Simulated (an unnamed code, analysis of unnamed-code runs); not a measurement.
Entries from a set of simulations; values are calculated unless marked as measured.

## Migration in BaPdF4 (I4/mcm): V_F hop (3.1 Å), charge +1

The cell holds 47 atoms: 8 Ba, 8 Pd and 31 F. Its edges and angles: a = 8.742 Å, b = 8.742 Å, c = 10.879 Å, α = 90.0°, β = 90.0°, γ = 90.0°. It derives from BaPdF4 (space group I4/mcm). Nearest the centre at fractional (0.500, 0.750, 0.250): F20 at 1.47 Å, Ba3 at 2.28 Å, Ba8 at 2.28 Å, F31 at 2.84 Å, F47 at 2.84 Å, F41 at 2.87 Å, F37 at 2.87 Å, Pd10 at 3.43 Å. The cell carries charge +1.

| Item | Value |
| --- | --- |
| method | plane-wave PAW DFT, r2SCAN; relaxation of all atoms of a defect supercell at fixed charge in a uniform background (and 2 further levels or steps) |
| program | unnamed code |
| settings of one run | cutoff 500 eV, 1×1×1 k-mesh, hop length ideal 3.07911 Å |
| cost | 4 runs, 4.4 min in all on 4 threads of Intel Xeon Platinum 8488C (Sapphire Rapids), shared host (the runs of this entry) |
| notes | The cell carries charge +1 in a uniform background. One k-point samples the zone, so gaps and level spacings can miss the band edges. Keep in mind: sampling at the zone centre alone can move energies of charged and open-shell states by tenths of an eV or more in cells of this size; periodic copies of the defect are only 8.7 Å apart; spin–orbit coupling, which can matter with heavy atoms, is left out. |
| barrier forward | 1.45 eV |
| barrier backward | 1.45 eV |
| end less start | 0.00 eV |
| hop length | 2.97 Å |
| band iterations, as the log counts them | 5 |

The top of the band lies 1.45 eV above the start and 1.45 eV above the end, which are alike in energy and neighbours. With an assumed prefactor of 1e13 per second it gives one hop a second along this one path at about 560 K; whether such hops link up through the crystal wasn't checked.

[Hosts, paths, dates, database ids (printed as entryN), source tags and the programs' standing remarks are cut or masked in the printed files.]
